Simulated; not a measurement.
# Phonons of ScAg (Pm-3m) against volume, part 2 of 2

Wanted: mode Grüneisen parameters of ScAg (Pm-3m).

DFT PBEsol, scalar-relativistic, plane waves, PAW; PAW set soft_1.

So far, highest frequency on the path or at a solved wavevector (cm⁻¹): step 2 (the dispersion) 227.

## 4. Phonons at the other volume, volume ratio 0.97

The phonons are repeated at this volume on the same k and q meshes.

Contents of input.yaml:

```yaml
crystal:
  lattice:
    - [3.3476136493, 0.0, 0.0]
    - [0.0, 3.3476136493, 0.0]
    - [0.0, 0.0, 3.3476136493]
  atoms:
    - { symbol: Sc, position: [0.5, 0.5, 0.5] }
    - { symbol: Ag, position: [0.0, 0.0, 0.0] }
kpoints:
  mp_grid: { grid: [12, 12, 12] }
hamiltonian:
  xc: pbesol
  pseudopotentials: { kind: paw, paw: { folder: soft_1 }, xc_functional: pbe }
scf:
  occupations: { method: methfessel_paxton, width: 0.2 }
output:
  eigenvalues: true
phonons:
  method: dfpt
  qmesh: [4, 4, 4]
  temperatures: { t_max: 1000, t_step: 50 }
  qpath:
    path:
      - [[0.0, 0.0, 0.0], [0.0, 0.5, 0.0], [0.5, 0.5, 0.0], [0.0, 0.0, 0.0], [0.5, 0.5, 0.5], [0.0, 0.5, 0.0]]
      - [[0.5, 0.5, 0.5], [0.5, 0.5, 0.0]]
    npoints: 10
```

On the command line:

```console
dft run input.yaml --threads 4 --pin off --max-ram 10240MiB --backend cpu --events-out ev --progress --plain --runs-dir out
```

Numbers of over 12 decimals in the logs are rounded to 6 here.

The log of the run:

```text
[...]
Crystal: 2 atoms, lattice volume = 37.515 Å³
Basis set: ecut = 420 eV, 739 PW (Γ), exchange–correlation on 48×48×48 points (8 copies of the dense FFT grid, shifted against one another)
Bands: 19, of which v1, the nominal top of the filled ones, is band 15 counted from 1 (14 counted from 0)
Symmetry: 48 space group operations
k-points: 84 of 1728
[...]
SCF iter   1: F=—  HF=-9637.509707 eV  |F-HF|=—  |Δ(HF+E_count)|=         —  Δρ=2.09e-1  dr2=2.39e1  ethr=3.10e-3  ⟨swp⟩=3.7  Hψ=5764  notcnv=0
[...]
SCF iter  11: F=-9634.279919 eV  HF=-9634.279919 eV  |F-HF|=3.64e-12  |Δ(HF+E_count)|=  5.46e-12  S|Δr|=    0.00e0  Δρ=1.89e-9  dr2=1.99e-15  ethr=1.00e-12  ⟨swp⟩=5.0  Hψ=5804  notcnv=0
SCF 1 converged in 11 iterations: F = -9634.279919 eV  dr2 = 1.99e-15
[...]
SCF iter   2: F=-9634.279919 eV  HF=-9634.279919 eV  |F-HF|=1.82e-12  |Δ(HF+E_count)|=  2.93e-10  S|Δr|=    0.00e0  Δρ=3.96e-8  dr2=4.99e-13  ethr=1.00e-12  ⟨swp⟩=4.0  Hψ=5016  notcnv=0
SCF 2 converged in 2 iterations: F = -9634.279919 eV  dr2 = 4.99e-13
[...]
NSCF: frozen V_eff on 84 k-points
[...]
SCF converged after 11 iterations
[...]
Free energy (F): -9634.279919 eV
[...]
Internal energy: -9634.286466 eV  (E = F + TS)
E sigma→0 (E₀):  -9634.281556 eV
Entropy (-TS):   0.006547 eV (3.273 meV/atom)
Fermi energy:    14.402378 eV
[...]
--- Band table (eV; the first three rows and the last of 84) ---
  k-point 0: bands = [... 11 lower, 9.5631, 9.5631, 9.5631, 14.9659, 14.9659, 17.2688, 17.2688, 17.2688]
  k-point 1: bands = [... 11 lower, 9.5468, 9.5468, 9.5720, 14.9308, 14.9646, 17.0799, 17.0799, 17.2503]
  k-point 2: bands = [... 11 lower, 9.5027, 9.5027, 9.5964, 14.8333, 14.8992, 16.6601, 16.6601, 17.1997]
  k-point 83: bands = [... 11 lower, 10.1769, 10.1769, 13.0170, 13.0170, 13.0170, 17.8260, 17.8260, 18.3162]
[...]
ASR residual: 1.087e-5 → 0.000e0 eV/Å²; symmetrization residual: 8.813e-6 eV/Å²
  ASR residual per site (eV/Å²): 2.15e-6 1.09e-5
  Γ frequencies (cm⁻¹): 0.00 0.00 0.00 179.08 179.08 179.08
--- Phonons (arbitrary-q DFPT): 10 irreducible q on the 4×4×4 mesh ---
[...]
interpolated dispersion: 62 rows × 6 modes
[...]
```

It took 4.1 min on 4 threads of Arm Neoverse V2, shared host; peak memory 1.9 GiB.

This step gave:

```
sum-rule residual before enforcement                       : 1.09e-5 eV/Å²
highest frequency on the path or at a solved wavevector    : 238.8 cm⁻¹
mean frequency                                             : 133.4 cm⁻¹
Debye temperature (second moment)                          : 275 K
logarithmic mean frequency                                 : 116.2 cm⁻¹
highest optical mode at the zone centre (no LO-TO term)    : 179.1 cm⁻¹
lowest optical zone-centre mode                            : 179.1 cm⁻¹
lowest mode on the q mesh (acoustic modes at Γ apart)      : 25.43 cm⁻¹
zero-point energy per atom                                 : 24.82 meV
heat capacity at 300 K                                     : 23.93 J/(mol atoms K)
vibrational entropy at 300 K                               : 40.05 J/(mol atoms K)
edges of the widest gap between branches, on path and mesh : 99.1, 130.4 cm⁻¹
```

Frequencies (cm⁻¹) solved at each irreducible wavevector; negative means imaginary. Frequencies by wavevector, by row:

| q in reciprocal lattice units | star | mode 1 | mode 2 | mode 3 | mode 4 | mode 5 | mode 6 |
| --- | --- | --- | --- | --- | --- | --- | --- |
| 0 0 0 | 1 | 0 | 0 | 0 | 179.1 | 179.1 | 179.1 |
| 0 0 0.25 | 6 | 66.6 | 66.6 | 86.1 | 171.4 | 171.4 | 207.6 |
| 0 0 -0.5 | 3 | 97 | 97.7 | 97.7 | 155.9 | 155.9 | 238.8 |
| 0 0.25 0.25 | 12 | 44.5 | 80.1 | 98.1 | 157.4 | 196.8 | 205.8 |
| 0 0.25 -0.5 | 12 | 58.1 | 74.7 | 95.6 | 144 | 199 | 233.2 |
| 0 -0.5 -0.5 | 3 | 25.4 | 25.4 | 92.2 | 130.4 | 222.3 | 222.3 |
| 0.25 0.25 0.25 | 8 | 73.2 | 73.2 | 82.3 | 193.6 | 193.6 | 196.3 |
| 0.25 0.25 -0.5 | 12 | 49.4 | 72 | 93.1 | 189.3 | 192 | 227 |
| 0.25 -0.5 -0.5 | 6 | 59.3 | 59.3 | 89.2 | 177.2 | 224 | 224 |
| -0.5 -0.5 -0.5 | 1 | 76.2 | 76.2 | 76.2 | 219.9 | 219.9 | 219.9 |

The highest optical mode at the zone centre (no LO-TO term) is 179.1 cm⁻¹, +10.9 cm⁻¹ against the base run.

## 5. Relaxing at another volume, volume ratio 1.03

The volume is scaled by 1.03 and held; symmetry leaves nothing to relax, so this is a single point. The modes can then be followed against volume.

input.yaml, the sections that differ from step 4:

```yaml
crystal:
  lattice:
    - [3.4152604334, 0.0, 0.0]
    - [0.0, 3.4152604334, 0.0]
    - [0.0, 0.0, 3.4152604334]
  atoms:
    - { symbol: Sc, position: [0.5, 0.5, 0.5] }
    - { symbol: Ag, position: [0.0, 0.0, 0.0] }
output:
  forces: true
  stress: true
  eigenvalues: true
# kpoints, hamiltonian, scf: as in step 4
# phonons: removed
```

The log of the run:

```text
[...]
Crystal: 2 atoms, lattice volume = 39.836 Å³
Basis set: ecut = 420 eV, 751 PW (Γ), exchange–correlation on 48×48×48 points (8 copies of the dense FFT grid, shifted against one another)
Bands: 19, of which v1, the nominal top of the filled ones, is band 15 counted from 1 (14 counted from 0)
Symmetry: 48 space group operations
[...]
k-points: 84 of 1728
[...]
--- Band table (eV; the first three rows and the last of 84) ---
  k-point 0: bands = [... 11 lower, 8.6980, 8.6980, 8.6980, 13.8901, 13.8901, 16.0209, 16.0209, 16.0209]
  k-point 1: bands = [... 11 lower, 8.6828, 8.6828, 8.7058, 13.8610, 13.8868, 15.8534, 15.8534, 16.0052]
  k-point 2: bands = [... 11 lower, 8.6417, 8.6417, 8.7274, 13.7798, 13.8174, 15.4765, 15.4765, 15.9620]
  k-point 83: bands = [... 11 lower, 9.2511, 9.2511, 12.1187, 12.1187, 12.1187, 16.5408, 16.5408, 16.9819]
[key lines of the parts left out:]
SCF converged after 8 iterations
Free energy (F): -9634.281033 eV
Fermi energy:    13.368517 eV
P = ⅓ Tr σ = -2.5595 GPa (-25.595 kbar)
```

The job ended after 1.1 s (4 threads; peak memory 0.37 GiB).

Numbers from this step:

- pressure: -2.559 GPa
- volume per atom: 19.92 Å³

The run ends at a pressure of -2.56 GPa.

## 6. Phonons at the other volume, volume ratio 1.03

The phonons are repeated at this volume on the same k and q meshes.

Edit input.yaml of step 5 so:

```diff
@@ -16,4 +16,11 @@
 output:
-  forces: true
-  stress: true
   eigenvalues: true
+phonons:
+  method: dfpt
+  qmesh: [4, 4, 4]
+  temperatures: { t_max: 1000, t_step: 50 }
+  qpath:
+    path:
+      - [[0.0, 0.0, 0.0], [0.0, 0.5, 0.0], [0.5, 0.5, 0.0], [0.0, 0.0, 0.0], [0.5, 0.5, 0.5], [0.0, 0.5, 0.0]]
+      - [[0.5, 0.5, 0.5], [0.5, 0.5, 0.0]]
+    npoints: 10
```

The log of the run:

```text
[...]
Crystal: 2 atoms, lattice volume = 39.836 Å³
Basis set: ecut = 420 eV, 751 PW (Γ), exchange–correlation on 48×48×48 points (8 copies of the dense FFT grid, shifted against one another)
Bands: 19, of which v1, the nominal top of the filled ones, is band 15 counted from 1 (14 counted from 0)
Symmetry: 48 space group operations
k-points: 84 of 1728
[...]
k-point 83: bands = [... 11 lower, 9.2508, 9.2508, 12.1187, 12.1187, 12.1187, 16.5409, 16.5409, 16.9818]
[...]
ASR residual: 3.719e-5 → 0.000e0 eV/Å²; symmetrization residual: 8.194e-6 eV/Å²
  ASR residual per site (eV/Å²): 3.72e-5 2.09e-5
  Γ frequencies (cm⁻¹): 0.00 0.00 0.00 157.86 157.86 157.86
--- Phonons (arbitrary-q DFPT): 10 irreducible q on the 4×4×4 mesh ---
[...]
interpolated dispersion: 62 rows × 6 modes
[...]
[key lines of the parts left out:]
SCF converged after 11 iterations
Free energy (F): -9634.281033 eV
Fermi energy:    13.368531 eV
```

Run time: 4.2 min. Hardware: 4 threads; peak memory 2 GiB.

This step gave:

| Quantity | Value |
| --- | --- |
| sum-rule residual before enforcement | 3.72e-5 eV/Å² |
| highest frequency on the path or at a solved wavevector | 215.7 cm⁻¹ |
| mean frequency | 119.5 cm⁻¹ |
| Debye temperature (second moment) | 246 K |
| logarithmic mean frequency | 104.4 cm⁻¹ |
| highest optical mode at the zone centre (no LO-TO term) | 157.9 cm⁻¹ |
| lowest optical zone-centre mode | 157.9 cm⁻¹ |
| lowest mode on the q mesh (acoustic modes at Γ apart) | 27.91 cm⁻¹ |
| zero-point energy per atom | 22.22 meV |
| heat capacity at 300 K | 24.13 J/(mol atoms K) |
| vibrational entropy at 300 K | 42.62 J/(mol atoms K) |
| edges of the widest gap between branches, on path and mesh | 87.6, 114.1 cm⁻¹ |

The highest optical mode at the zone centre (no LO-TO term) is 157.9 cm⁻¹, -10.4 cm⁻¹ against the base run.

## 7. Grüneisen parameters

The Grüneisen parameter of a mode is minus the logarithmic change of its frequency with volume, −d ln ω / d ln V; weighted by heat capacity it gives the expansion.

This step gave:

| Quantity | Value |
| --- | --- |
| bulk modulus | 93 GPa |

The phonon branches at the labelled points (cm⁻¹):

| point | branch 1 | branch 2 | branch 3 | branch 4 | branch 5 | branch 6 |
| --- | --- | --- | --- | --- | --- | --- |
| Γ | 0 | 0 | 0 | 168 | 168 | 168 |
| halfway | 64 | 64 | 81 | 162 | 162 | 197 |
| X | 90 | 92 | 92 | 149 | 149 | 227 |
| halfway | 56 | 71 | 90 | 136 | 188 | 220 |
| M | 27 | 27 | 87 | 122 | 209 | 209 |
| halfway | 44 | 76 | 92 | 149 | 185 | 196 |
| Γ | 0 | 0 | 0 | 168 | 168 | 168 |
| halfway | 70 | 70 | 78 | 183 | 183 | 186 |
| R | 69 | 69 | 69 | 209 | 209 | 209 |
| halfway | 47 | 69 | 87 | 178 | 183 | 214 |
| X | 90 | 92 | 92 | 149 | 149 | 227 |
| jump to R | 69 | 69 | 69 | 209 | 209 | 209 |
| halfway | 55 | 55 | 83 | 168 | 212 | 212 |
| M | 27 | 27 | 87 | 122 | 209 | 209 |

The same for volume x 0.97:

| point | branch 1 | branch 2 | branch 3 | branch 4 | branch 5 | branch 6 |
| --- | --- | --- | --- | --- | --- | --- |
| Γ | 0 | 0 | 0 | 179 | 179 | 179 |
| X | 97 | 98 | 98 | 156 | 156 | 239 |
| M | 25 | 25 | 92 | 130 | 222 | 222 |
| Γ | 0 | 0 | 0 | 179 | 179 | 179 |
| R | 76 | 76 | 76 | 220 | 220 | 220 |
| X | 97 | 98 | 98 | 156 | 156 | 239 |
| R | 76 | 76 | 76 | 220 | 220 | 220 |
| M | 25 | 25 | 92 | 130 | 222 | 222 |

The same for volume x 1.03:

| point | branch 1 | branch 2 | branch 3 | branch 4 | branch 5 | branch 6 |
| --- | --- | --- | --- | --- | --- | --- |
| Γ | 0 | 0 | 0 | 158 | 158 | 158 |
| X | 84 | 87 | 87 | 142 | 142 | 216 |
| M | 28 | 28 | 81 | 114 | 197 | 197 |
| Γ | 0 | 0 | 0 | 158 | 158 | 158 |
| R | 62 | 62 | 62 | 199 | 199 | 199 |
| X | 84 | 87 | 87 | 142 | 142 | 216 |
| R | 62 | 62 | 62 | 199 | 199 | 199 |
| M | 28 | 28 | 81 | 114 | 197 | 197 |

The first set of phonon branches as a text plot (rows in cm⁻¹):

```
    234 |
    224 |      *****                                  ****
    214 |     *     *******                   ********    *******
    204 |    *       ** *****              ***  ***       *
    194 |   *       *      ***           ***      **       *
    184 |  *       *         **        **          **       *
    174 |**       *           **** *****            **
    164 |****                  *****                  *      *
    154 |    *** *            *                        **
    144 |       ****       ***                           *    *
    134 |           *     *                                    *
    124 |            *****                                      *
    114 |
    104 |
     94 |      *****         **      ***             *****
     85 |   ***  ** *********  *                   **  **   *****
     75 |    *    **         *      *   ******  ***  ***  **
     65 |   *      **     *   * *      * ** *********     ***
     55 |  *         *   *     *     **    *      **  *      *
     45 | **        ***   *****    *                **        *
     35 |             * **     ***  *                          *
     25 |**            *        ** *                            *
     15 |*                       *
      5 |                         *
         Γ      X      M          Γ            R        X|R     M
```

Mode Grueneisen parameter -dln(w)/dln(V), modes matched by rank; at Γ the acoustic branches take the value of a neighbouring point of the path. The mode Grüneisen parameters at the labelled points ():

| point | branch 1 | branch 2 | branch 3 | branch 4 | branch 5 | branch 6 |
| --- | --- | --- | --- | --- | --- | --- |
| Γ | 1.41 | 1.41 | 1.61 | 2.10 | 2.10 | 2.10 |
| halfway | 1.57 | 1.57 | 1.97 | 1.94 | 1.94 | 1.85 |
| X | 2.42 | 1.95 | 1.95 | 1.53 | 1.53 | 1.69 |
| halfway | 1.47 | 1.57 | 1.98 | 1.82 | 1.88 | 1.89 |
| M | -1.56 | -1.56 | 2.08 | 2.22 | 2.03 | 2.03 |
| halfway | 0.26 | 1.64 | 2.02 | 1.92 | 2.11 | 1.66 |
| Γ | 0.86 | 1.43 | 1.78 | 2.10 | 2.10 | 2.10 |
| halfway | 1.62 | 1.62 | 1.59 | 1.86 | 1.86 | 1.86 |
| R | 3.38 | 3.38 | 3.38 | 1.68 | 1.68 | 1.68 |
| halfway | 1.63 | 1.55 | 2.30 | 2.07 | 1.58 | 1.91 |
| X | 2.42 | 1.95 | 1.95 | 1.53 | 1.53 | 1.69 |
| jump to R | 3.38 | 3.38 | 3.38 | 1.68 | 1.68 | 1.68 |
| halfway | 2.68 | 2.68 | 2.43 | 1.70 | 1.84 | 1.84 |
| M | -1.56 | -1.56 | 2.08 | 2.22 | 2.03 | 2.03 |

The mode Grüneisen parameters as a text plot (rows in , shown from -1.2 to 3.4 only):

```
   3.28 |                                    ****         *
   3.09 |                                        *         *
   2.90 |                                   *    **        **
   2.71 |                                   *     *         **
   2.51 |       *                          *      **     *   *
   2.32 |      * *                                 **   *
   2.13 |*** ***     ****************    **         ***       ***
   1.94 |  *** ******************  *********      **** ***    ***
   1.74 | ** *******      ****** **  *** **********   ********
   1.55 |* **  ****          ***        *         ********    *
   1.36 |**         *           ***    * **          *
   1.17 |           *    *           **
   0.97 |            *             **
   0.78 |                       ***
   0.59 |            *         *                               *
   0.40 |             *       *
   0.20 |                  ***
   0.01 |               * *
  -0.18 |             *
  -0.37 |                *
  -0.57 |
  -0.76 |                                                       *
  -0.95 |               *
  -1.14 |
         Γ      X      M          Γ            R        X|R     M
```

(dS/dlnV)/C_V. Table of thermodynamic Grueneisen parameter by temperature:

| temperature (K) | thermodynamic Grueneisen parameter |
| --- | --- |
| 50 | 1.69 |
| 100 | 1.76 |
| 150 | 1.77 |
| 200 | 1.78 |
| 250 | 1.78 |
| 300 | 1.78 |
| 350 | 1.78 |
| 400 | 1.78 |
| 450 | 1.78 |
| 500 | 1.78 |
| 550 | 1.78 |
| 600 | 1.78 |
| 650 | 1.78 |
| 700 | 1.78 |
| 750 | 1.78 |
| 800 | 1.78 |
| 850 | 1.78 |
| 900 | 1.78 |
| 950 | 1.78 |
| 1000 | 1.78 |

Gamma C_V/(B V) at the static volume. Table of volume expansion by temperature:

| temperature (K) | volume expansion (1e-6/K) |
| --- | --- |
| 50 | 17.1 |
| 100 | 30.3 |
| 150 | 35.5 |
| 200 | 37.7 |
| 250 | 38.9 |
| 300 | 39.5 |
| 350 | 39.9 |
| 400 | 40.2 |
| 450 | 40.4 |
| 500 | 40.5 |
| 550 | 40.6 |
| 600 | 40.7 |
| 650 | 40.8 |
| 700 | 40.8 |
| 750 | 40.8 |
| 800 | 40.9 |
| 850 | 40.9 |
| 900 | 40.9 |
| 950 | 40.9 |
| 1000 | 40.9 |

## 8. Outcome

| Quantity | Value |
| --- | --- |
| bulk modulus | 93 GPa |
| thermodynamic Grüneisen parameter at 300 K | 1.781 |
| volume expansion at 300 K, estimated | 39.52 × 10⁻⁶ K⁻¹ |

By this estimate the volume grows by 39.5 × 10⁻⁶ per kelvin at 300 K. The highest optical mode at Γ goes from 179 to 158 cm⁻¹ as the cell grows, a Grüneisen parameter of 2.10. Mode parameters on the path run from -1.6 to 3.4, with a median of 1.9. Modes with negative values stiffen as the cell grows and pull against the expansion. Branches are matched by rank, so values near crossings are rough. The expansion is the Grüneisen estimate at the static volume, with the static bulk modulus. With no gap, or one that is small against the smearing, the frequencies hang on the k mesh and the smearing, most of all near Kohn anomalies. The PAW files were made for PBE and serve the other functionals too.

[Logs are printed without paths, hosts, clocks, repeated set-up lines and the standing remarks that a program may print on its own settings, such as how far it seeks lower states.]

[Hosts, paths, dates, database ids (printed as entryN), source tags and the programs' standing remarks are cut or masked in the printed files.]
